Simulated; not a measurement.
All by the program, LDA, independent particles, without spin-orbit coupling, without spin polarisation; meshes and broadenings differ.

Order these by electronic dielectric constant ε∞ (mean of the axes), highest first.
A. CsSnBr3 (Pm-3m), 39.8 Å³ an atom
B. CsPbCl3 (Pm-3m), 35.2 Å³ an atom
C. Cs2TiF6 (P-3m1), 18.6 Å³ an atom
D. BaTiO3 (P4mm), 12.9 Å³ an atom

A (7.82), D (6.80), B (4.59), C (2.81).

For reference: Cs2TiF6, least direct gap 5.11 eV, ε∞ = 2.84 along the first axis, strongest peak along the first axis at 5.74 eV; CsPbCl3, least direct gap 1.73 eV, ε∞ = 4.59 along the first axis, strongest peak along the first axis at 7.77 eV; BaTiO3, least direct gap 2.00 eV, ε∞ = 6.88 along the first axis, strongest peak along the first axis at 4.10 eV; CsSnBr3, least direct gap 0.43 eV, ε∞ = 7.82 along the first axis, strongest peak along the first axis at 2.01 eV.

Wall times in the study that this comes from, which may hold more runs than are used here (cutoff 420 eV), on shared hosts:

| run | level | formula | atoms | k-mesh | dense mesh | hardware | wall time |
| --- | --- | --- | --- | --- | --- | --- | --- |
| SCF and bands | LDA | Cs2TiF6 | 9 | 5×5×5 | – | 4 threads of Intel Xeon at 2.50GHz (Skylake/Cascade Lake) | 10 s |
| SCF and optical response | LDA | Cs2TiF6 | 9 | 5×5×5 | 6×6×5 | 4 threads of Intel Xeon at 2.50GHz (Skylake/Cascade Lake) | 2.5 min |
| SCF and bands | PBE | CsPbCl3 | 5 | 4×4×4 | – | 4 threads of Arm Neoverse V1 | 3.2 s |
| SCF and optical response | LDA | CsPbCl3 | 5 | 4×4×4 | 4×4×4 | 4 threads of Arm Neoverse V1 | 18 s |
| SCF and bands | PBE | BaTiO3 | 5 | 6×6×6 | – | 4 threads of Intel Xeon Platinum 8559C (Emerald Rapids) | 2.2 s |
| SCF and optical response | LDA | BaTiO3 | 5 | 6×6×6 | 6×6×6 | 4 threads of Intel Xeon Platinum 8559C (Emerald Rapids) | 19 s |
| SCF and bands | PBE | CsSnBr3 | 5 | 4×4×4 | – | 4 threads of Intel Xeon Platinum 8488C (Sapphire Rapids) | 8.3 s |
| SCF and optical response | LDA | CsSnBr3 | 5 | 4×4×4 | 4×4×4 | 4 threads of Intel Xeon Platinum 8488C (Sapphire Rapids) | 20 s |
